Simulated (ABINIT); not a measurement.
# Quasiparticle gap of TlBr (Fm-3m) in ABINIT, part 2 of 3

How does a plane-wave GW calculation on TlBr (Fm-3m) run from the first input to the gap?

ABINIT 10.8.3; LDA and many-body steps on it, plane waves. Known limits of the many-body steps: not at the basis limit; no spin-orbit coupling.

So far. Step 2 (Ground state): The gap is direct, at (0.500, 0.000, 0.000).

### 3. Bands along the symmetry lines

Level of this step: DFT, LDA, plane waves, norm-conserving pseudopotentials (ABINIT).

Levels along a band path, at the cheap level, show where the edges lie and whether the meshes to come will hold them.

Contents of run.abi:

```
acell 3*1.0 Angstrom
rprim 
  -0.000000000000 3.342041763500 3.342041763500
  3.342041763500 -0.000000000000 3.342041763500
  3.342041763500 3.342041763500 -0.000000000000
ntypat 2
znucl 81 35
natom 2
typat 1 2
xred 
  0.000000000000 0.000000000000 0.000000000000
  0.500000000000 0.500000000000 0.500000000000
pp_dirpath "pseudos"
pseudos "Tl.upf, Br.upf"
ecut 34
iscf -2
irdden 1
kptopt 0
nkpt 50
kpt 
  0.00000000 0.00000000 0.00000000
  0.06250000 0.00000000 0.06250000
  0.12500000 0.00000000 0.12500000
  0.18750000 0.00000000 0.18750000
  0.25000000 0.00000000 0.25000000
  0.31250000 0.00000000 0.31250000
  0.37500000 0.00000000 0.37500000
  0.43750000 0.00000000 0.43750000
  0.50000000 0.00000000 0.50000000
  0.51562500 0.03125000 0.51562500
  0.53125000 0.06250000 0.53125000
  0.54687500 0.09375000 0.54687500
  0.56250000 0.12500000 0.56250000
  0.57812500 0.15625000 0.57812500
  0.59375000 0.18750000 0.59375000
  0.60937500 0.21875000 0.60937500
  0.62500000 0.25000000 0.62500000
  0.37500000 0.37500000 0.75000000
  0.32812500 0.32812500 0.65625000
  0.28125000 0.28125000 0.56250000
  0.23437500 0.23437500 0.46875000
  0.18750000 0.18750000 0.37500000
  0.14062500 0.14062500 0.28125000
  0.09375000 0.09375000 0.18750000
  0.04687500 0.04687500 0.09375000
  0.00000000 0.00000000 0.00000000
  0.06250000 0.06250000 0.06250000
  0.12500000 0.12500000 0.12500000
  0.18750000 0.18750000 0.18750000
  0.25000000 0.25000000 0.25000000
  0.31250000 0.31250000 0.31250000
  0.37500000 0.37500000 0.37500000
  0.43750000 0.43750000 0.43750000
  0.50000000 0.50000000 0.50000000
  0.50000000 0.46875000 0.53125000
  0.50000000 0.43750000 0.56250000
  0.50000000 0.40625000 0.59375000
  0.50000000 0.37500000 0.62500000
  0.50000000 0.34375000 0.65625000
  0.50000000 0.31250000 0.68750000
  0.50000000 0.28125000 0.71875000
  0.50000000 0.25000000 0.75000000
  0.50000000 0.21875000 0.71875000
  0.50000000 0.18750000 0.68750000
  0.50000000 0.15625000 0.65625000
  0.50000000 0.12500000 0.62500000
  0.50000000 0.09375000 0.59375000
  0.50000000 0.06250000 0.56250000
  0.50000000 0.03125000 0.53125000
  0.50000000 0.00000000 0.50000000
istwfk *1
nband 26
nbdbuf 2
tolwfr 1e-08
nstep 40
prtwf 0
prtvol 0
indata_prefix "in"
outdata_prefix "out"
tmpdata_prefix "tmp"
```

Command:

```
$ OMP_NUM_THREADS=1 mpirun -n 4 abinit run.abi > log
```

Numbers of over 12 decimals in the logs are rounded to 6 here.

Log:

```text
.Version 10.8.3 of ABINIT. v10.8.2 released Aug 2026.

 Symmetries : space group Fm -3 m (#225); Bravais cF (face-center cubic)
[... echo of the input left out ...]
== DATASET  1 ==================================================================
-   mpi_nproc: 4, omp_nthreads: 1 (-1 if OMP is not activated)

--- !DatasetInfo
iteration_state: {dtset: 1, }
dimensions: {natom: 2, nkpt: 50, mband: 26, nsppol: 1, nspinor: 1, nspden: 1, mpw: 4802, }
cutoff_energies: {ecut:  34.0, pawecutdg:  -1.0, }
electrons: {nelect:   3.80000000E+01, charge:   0.00000000E+00, occopt:   1.00000000E+00, tsmear:   1.00000000E-02, }

 Real(R)+Recip(G) space primitive vectors, cartesian coordinates (Bohr,Bohr^-1):
 R(1)=  0.0000000  6.3155436  6.3155436  G(1)= -0.0791697  0.0791697  0.0791697
 R(2)=  6.3155436  0.0000000  6.3155436  G(2)=  0.0791697 -0.0791697  0.0791697
 R(3)=  6.3155436  6.3155436  0.0000000  G(3)=  0.0791697  0.0791697 -0.0791697
 Unit cell volume ucvol=  5.0380470E+02 bohr^3
 Angles (23,13,12)=  6.00000000E+01  6.00000000E+01  6.00000000E+01 degrees

 getcut: wavevector=  0.0000  0.0000  0.0000  ngfft=  48  48  48
         ecut(hartree)=     34.000   => boxcut(ratio)=   2.04744

--- Pseudopotential description ------------------------------------------------
- Tl Generated using ONCVPSP code by D. R. Hamann
- 81.00000  21.00000  180309                  znucl, zion, pspdat
12 -1012 2 -1 1936                            pspcod,pspxc,lmax,lloc,mmax
     nproj     2     2     2
  pspatm : epsatm=   25.97486215
         --- l  ekb(1:nproj) -->
             0   16.650983    1.983293
             1    7.659423    1.294432
             2    3.824327    0.536064
 pspatm: atomic psp has been read  and splines computed

- Br Generated using ONCVPSP code by D. R. Hamann
- 35.00000  17.00000  201210                  znucl, zion, pspdat
12 -1012 2 -1 1084                            pspcod,pspxc,lmax,lloc,mmax
     nproj     2     2     2
  pspatm : epsatm=   31.36108882
         --- l  ekb(1:nproj) -->
[...]
pspatm: atomic psp has been read  and splines computed

--------------------------------------------------------------------------------

================================================================================
 prteigrs : about to open file out_EIG
 Non-SCF case, kpt    1 (  0.00000  0.00000  0.00000), residuals and eigenvalues=
  5.47E-09  3.48E-09  4.25E-09  7.41E-09  1.75E-09  4.92E-09  1.50E-09  1.83E-09
  6.68E-09  2.89E-09  2.99E-09  4.10E-09  8.24E-09  5.41E-09  8.86E-09  6.40E-09
  2.11E-09  3.60E-09  6.91E-09  3.85E-09  5.69E-09  7.13E-09  4.51E-09  8.25E-09
  8.12E-09  9.72E-09
 -4.5327E+00 -2.5104E+00 -2.5104E+00 -2.5104E+00 -2.1186E+00 -2.1186E+00
 -2.1186E+00 -2.1186E+00 -2.1186E+00 -4.2612E-01 -2.8334E-01 -2.8334E-01
 -2.8334E-01 -2.8323E-01 -2.8323E-01 -7.7552E-02  2.3532E-02  2.3532E-02
[...]
3.7559E-01  3.8893E-01
 Non-SCF case, kpt    2 (  0.06250  0.00000  0.06250), residuals and eigenvalues=
[...]
3.57E-08  2.52E-07
[...]
Non-SCF case, kpt    3 (  0.12500  0.00000  0.12500), residuals and eigenvalues=
[...]
Non-SCF case, kpt   49 (  0.50000  0.03125  0.53125), residuals and eigenvalues=
[...]
Non-SCF case, kpt   50 (  0.50000  0.00000  0.50000), residuals and eigenvalues=
[...]
-2.8180E-01 -2.8180E-01 -2.7964E-01 -6.5713E-02 -2.8070E-02  3.5180E-03
  3.5180E-03  2.6693E-01  2.8945E-01  2.9412E-01  2.9412E-01  4.6667E-01
[...]
--- !ResultsGS
iteration_state: {dtset: 1, }
comment   : Summary of ground state results
lattice_vectors:
- [ -0.0000000,   6.3155436,   6.3155436, ]
- [  6.3155436,  -0.0000000,   6.3155436, ]
- [  6.3155436,   6.3155436,  -0.0000000, ]
lattice_lengths: [   8.93153,    8.93153,    8.93153, ]
lattice_angles: [ 60.000,  60.000,  60.000, ] # degrees, (23, 13, 12)
lattice_volume:   5.0380470E+02
convergence: {deltae:  0.000E+00, res2:  0.000E+00, residm:  1.000E-08, diffor:  0.000E+00, }
etotal    :  -3.31578752E+02
entropy   :   0.00000000E+00
fermie    :   8.11482484E-02
cartesian_stress_tensor: null
pressure_GPa: null
xred      :
- [  0.0000E+00,   0.0000E+00,   0.0000E+00, Tl]
- [  5.0000E-01,   5.0000E-01,   5.0000E-01, Br]
cartesian_forces: null
force_length_stats: {min: null, max: null, mean: null, }

 Integrated electronic density in atomic spheres:
 ------------------------------------------------
 Atom  Sphere_radius  Integrated_density
[...]
================================================================================

 ----iterations are completed or convergence reached----

 Mean square residual over all n,k,spin=   51.842E-10; max=  99.997E-10
 reduced coordinates (array xred) for    2 atoms
       0.000000000000      0.000000000000      0.000000000000
       0.500000000000      0.500000000000      0.500000000000

 cartesian coordinates (angstrom) at end:
    1      0.000000     0.000000     0.000000
    2      3.342042     3.342042     3.342042
 length scales=  1.889726125908  1.889726125908  1.889726125908 bohr
              =  1.000000000000  1.000000000000  1.000000000000 angstroms
 prteigrs : about to open file out_EIG
 Eigenvalues (hartree) for nkpt=  50  k points:
 kpt#   1, nband= 26, wtk=  1.00000, kpt=  0.0000  0.0000  0.0000 (reduced coord)
[...]
kpt#   2, nband= 26, wtk=  1.00000, kpt=  0.0625  0.0000  0.0625 (reduced coord)
[...]
kpt#   3, nband= 26, wtk=  1.00000, kpt=  0.1250  0.0000  0.1250 (reduced coord)
[...]
kpt#  49, nband= 26, wtk=  1.00000, kpt=  0.5000  0.0313  0.5313 (reduced coord)
[...]
0.51858    0.54190
 kpt#  50, nband= 26, wtk=  1.00000, kpt=  0.5000  0.0000  0.5000 (reduced coord)
[...]
-2.11861   -0.42116   -0.28401   -0.28258   -0.28180   -0.28180   -0.27964   -0.06571
  -0.02807    0.00352    0.00352    0.26693    0.28945    0.29412    0.29412    0.46667
   0.51685    0.55163

== END DATASET(S) ==============================================================
================================================================================

 -outvars: echo values of variables after computation  --------
            nband          26
             nkpt          50
          spgroup         225
 [... the other variables as echoed above ...]

 Calculation completed.
```

The job ended after 66 s (4 MPI ranks of Intel Xeon Platinum 8259CL at 2.50GHz (Skylake/Cascade Lake), shared host; peak memory 0.39 GiB).

Numbers from this step:

- gap: 1.958 eV
- k of the valence top: 0.5, 0.5, 0.5
- k of the conduction bottom: 0.5, 0.5, 0.5
- least direct gap: 1.958 eV

The gap is 1.958 eV, as in the run before at this level.

The electronic bands at the labelled points (eV, zero at the top of the highest filled band):

```
    point  band 16  band 17  band 18  band 19  band 20  band 21  band 22  band 23
        Γ    -4.32    -1.57    -1.57    -1.57     6.04     6.04     6.04     8.01
  halfway    -4.65    -1.83    -1.83    -0.99     3.48     5.60     5.60     6.39
        X    -4.00    -2.97    -2.11    -2.11     5.06     5.67     5.80     5.80
  halfway    -4.18    -2.91    -2.04    -1.87     4.94     5.01     5.55     6.39
        U    -4.52    -2.74    -1.86    -1.34     3.98     4.92     5.01     7.28
jump to K    -4.52    -2.74    -1.86    -1.34     3.98     4.92     5.01     7.28
  halfway    -4.86    -1.94    -1.38    -0.54     3.04     4.41     5.02     8.51
        Γ    -4.32    -1.57    -1.57    -1.57     6.04     6.04     6.04     8.01
  halfway    -4.83    -1.49    -1.49    -0.83     3.53     4.81     4.81     7.73
        L    -5.21    -1.41    -1.41     0.00     1.96     4.02     4.02     8.65
  halfway    -4.92    -2.07    -1.79    -0.61     2.90     4.49     4.61     8.76
        W    -4.46    -2.56    -2.56    -0.81     3.73     4.89     4.89     8.79
  halfway    -4.27    -2.85    -2.25    -1.47     4.71     4.98     5.05     7.00
        X    -4.00    -2.97    -2.11    -2.11     5.06     5.67     5.80     5.80
```

The electronic bands as a text plot (rows in eV, shown from -8.0 to 8.0 only):

```
    7.6 | +                        +++  +++++++             +
    7.0 |  +++           ++                                  ++
    6.3 |+    ++++    +++             ++                       ++
    5.6 | +++++++++++++++          +++  +++                    ++
    5.0 |          ++++++++++++++++      ++++          ++++++++++
    4.3 |  ++     +      ++++++++  ++      + ++++++++++     +
    3.6 |    +++++         +     ++         +           ++++
    3.0 |                   +++++            ++       ++
    2.3 |                                      ++ ++++
    1.6 |                                        +
    1.0 |
    0.3 |                                        *
   -0.4 |                   *****            **** *****
   -1.0 |  *****          **     ****    ****          ******
   -1.7 |*********     ********************************      ***
   -2.3 |         ******   *****                      ***********
   -3.0 |          ********                                 *****
   -3.7 |            *
   -4.3 |************ *****        *********            *********
   -5.0 |                  ********         ************
   -5.7 |
   -6.3 |
   -7.0 |
   -7.7 |
         Γ           X  U|K            Γ         L        W     X
```

### 4. Empty states on the mesh, 4×4×4 mesh, 81 bands

The sums over transitions need many empty states on a uniform mesh; this step solves for them.

Contents of run.abi:

```
acell 3*1.0 Angstrom
rprim 
  -0.000000000000 3.342041763500 3.342041763500
  3.342041763500 -0.000000000000 3.342041763500
  3.342041763500 3.342041763500 -0.000000000000
ntypat 2
znucl 81 35
natom 2
typat 1 2
xred 
  0.000000000000 0.000000000000 0.000000000000
  0.500000000000 0.500000000000 0.500000000000
pp_dirpath "pseudos"
pseudos "Tl.upf, Br.upf"
ecut 34
ngkpt 4 4 4
nshiftk 1
shiftk 0 0 0
kptopt 1
chksymbreak 0
iscf -2
irdden 1
istwfk *1
nband 81
nbdbuf 6
tolwfr 1e-09
nstep 60
prtvol 0
indata_prefix "in"
outdata_prefix "out"
tmpdata_prefix "tmp"
```

Log:

```text
.Version 10.8.3 of ABINIT. v10.8.2 released Aug 2026.

 Symmetries : space group Fm -3 m (#225); Bravais cF (face-center cubic)
[... echo of the input left out ...]
== DATASET  1 ==================================================================
-   mpi_nproc: 4, omp_nthreads: 1 (-1 if OMP is not activated)

--- !DatasetInfo
iteration_state: {dtset: 1, }
dimensions: {natom: 2, nkpt: 8, mband: 81, nsppol: 1, nspinor: 1, nspden: 1, mpw: 4802, }
cutoff_energies: {ecut:  34.0, pawecutdg:  -1.0, }
electrons: {nelect:   3.80000000E+01, charge:   0.00000000E+00, occopt:   1.00000000E+00, tsmear:   1.00000000E-02, }

 Real(R)+Recip(G) space primitive vectors, cartesian coordinates (Bohr,Bohr^-1):
 R(1)=  0.0000000  6.3155436  6.3155436  G(1)= -0.0791697  0.0791697  0.0791697
 R(2)=  6.3155436  0.0000000  6.3155436  G(2)=  0.0791697 -0.0791697  0.0791697
 R(3)=  6.3155436  6.3155436  0.0000000  G(3)=  0.0791697  0.0791697 -0.0791697
 Unit cell volume ucvol=  5.0380470E+02 bohr^3
 Angles (23,13,12)=  6.00000000E+01  6.00000000E+01  6.00000000E+01 degrees

 getcut: wavevector=  0.0000  0.0000  0.0000  ngfft=  48  48  48
         ecut(hartree)=     34.000   => boxcut(ratio)=   2.04744

--- Pseudopotential description ------------------------------------------------
- Tl Generated using ONCVPSP code by D. R. Hamann
- 81.00000  21.00000  180309                  znucl, zion, pspdat
12 -1012 2 -1 1936                            pspcod,pspxc,lmax,lloc,mmax
     nproj     2     2     2
  pspatm : epsatm=   25.97486215
         --- l  ekb(1:nproj) -->
             0   16.650983    1.983293
             1    7.659423    1.294432
             2    3.824327    0.536064
 pspatm: atomic psp has been read  and splines computed

- Br Generated using ONCVPSP code by D. R. Hamann
- 35.00000  17.00000  201210                  znucl, zion, pspdat
12 -1012 2 -1 1084                            pspcod,pspxc,lmax,lloc,mmax
     nproj     2     2     2
  pspatm : epsatm=   31.36108882
         --- l  ekb(1:nproj) -->
[...]
pspatm: atomic psp has been read  and splines computed

--------------------------------------------------------------------------------

================================================================================
 prteigrs : about to open file out_EIG
 Non-SCF case, kpt    1 (  0.00000  0.00000  0.00000), residuals and eigenvalues=
  5.06E-10  1.65E-10  4.13E-10  6.76E-10  8.42E-11  5.36E-11  5.91E-11  8.30E-11
  8.04E-11  1.63E-10  1.36E-10  2.47E-10  7.53E-10  1.39E-10  1.29E-10  2.34E-10
  1.48E-10  3.11E-10  5.69E-10  1.80E-10  3.12E-10  7.04E-10  1.20E-10  4.41E-10
[...]
1.85E-04
 -4.5327E+00 -2.5104E+00 -2.5104E+00 -2.5104E+00 -2.1186E+00 -2.1186E+00
 -2.1186E+00 -2.1186E+00 -2.1186E+00 -4.2612E-01 -2.8334E-01 -2.8334E-01
 -2.8334E-01 -2.8323E-01 -2.8323E-01 -7.7552E-02  2.3532E-02  2.3532E-02
[...]
1.3880E+00  1.4075E+00  1.4075E+00  1.4812E+00  1.4812E+00  1.4812E+00
  1.5529E+00  1.6514E+00  1.6514E+00  1.6514E+00  1.7523E+00  1.7523E+00
[...]
prteigrs : prtvol=0 or 1, do not print more k-points.

--- !ResultsGS
iteration_state: {dtset: 1, }
comment   : Summary of ground state results
lattice_vectors:
- [ -0.0000000,   6.3155436,   6.3155436, ]
- [  6.3155436,  -0.0000000,   6.3155436, ]
- [  6.3155436,   6.3155436,  -0.0000000, ]
lattice_lengths: [   8.93153,    8.93153,    8.93153, ]
lattice_angles: [ 60.000,  60.000,  60.000, ] # degrees, (23, 13, 12)
lattice_volume:   5.0380470E+02
convergence: {deltae:  0.000E+00, res2:  0.000E+00, residm:  9.937E-10, diffor:  0.000E+00, }
etotal    :  -3.31578752E+02
entropy   :   0.00000000E+00
fermie    :   8.11482484E-02
cartesian_stress_tensor: null
pressure_GPa: null
xred      :
- [  0.0000E+00,   0.0000E+00,   0.0000E+00, Tl]
- [  5.0000E-01,   5.0000E-01,   5.0000E-01, Br]
cartesian_forces: null
force_length_stats: {min: null, max: null, mean: null, }

 Integrated electronic density in atomic spheres:
 ------------------------------------------------
 Atom  Sphere_radius  Integrated_density
[...]
================================================================================

 ----iterations are completed or convergence reached----

 Mean square residual over all n,k,spin=   47.806E-11; max=  99.374E-11
 reduced coordinates (array xred) for    2 atoms
       0.000000000000      0.000000000000      0.000000000000
       0.500000000000      0.500000000000      0.500000000000

 cartesian coordinates (angstrom) at end:
    1      0.000000     0.000000     0.000000
    2      3.342042     3.342042     3.342042
 length scales=  1.889726125908  1.889726125908  1.889726125908 bohr
              =  1.000000000000  1.000000000000  1.000000000000 angstroms
 prteigrs : about to open file out_EIG
 Eigenvalues (hartree) for nkpt=   8  k points:
 kpt#   1, nband= 81, wtk=  0.01563, kpt=  0.0000  0.0000  0.0000 (reduced coord)
[...]
1.38799    1.38799    1.38799    1.40752    1.40752    1.48119    1.48119    1.48119
   1.55288    1.65140    1.65140    1.65140    1.75227    1.75227    1.75227    1.83976
   1.83994
 prteigrs : prtvol=0 or 1, do not print more k-points.

== END DATASET(S) ==============================================================
================================================================================

 -outvars: echo values of variables after computation  --------
            nband          81
             nkpt           8
          spgroup         225
 [... the other variables as echoed above ...]

 Calculation completed.
```

Elapsed: 53 s, on 4 MPI ranks; peak memory 0.36 GiB.

Numbers from this step:

| Property | Result |
| --- | --- |
| gap | 1.958 eV |
| k of the valence top | 0.5, 0, 0 |
| k of the conduction bottom | 0.5, 0, 0 |
| least direct gap | 1.958 eV |
| k points computed | 8 |
| lowest point of the top converged band, above the valence top | 42.41 eV |

On this mesh the gap is 1.958 eV.

(Continued in part 3 of 3.)

[Paths, hosts, dates, memory and timing lines, banners, echoed tables and standing remarks are left out of the program output.]

[Logs are printed without paths, hosts, clocks, repeated set-up lines and the standing remarks that a program may print on its own settings, such as how far it seeks lower states.]

[Runs of the session that timed out or met a known fault of the program may be left out.]

[Hosts, paths, dates, database ids (printed as entryN), source tags and the programs' standing remarks are cut or masked in the printed files.]

[G0W0 gaps are taken among the corrected bands and points alone; a level outside them can change the order at an edge.]

[Where the unnamed code stands beside ABINIT at settings called matched, ABINIT's density can come from a denser mesh and the files from another edition; pairs whose starting gaps differed by over 0.03 eV were left out, so agreement reads better than it is.]
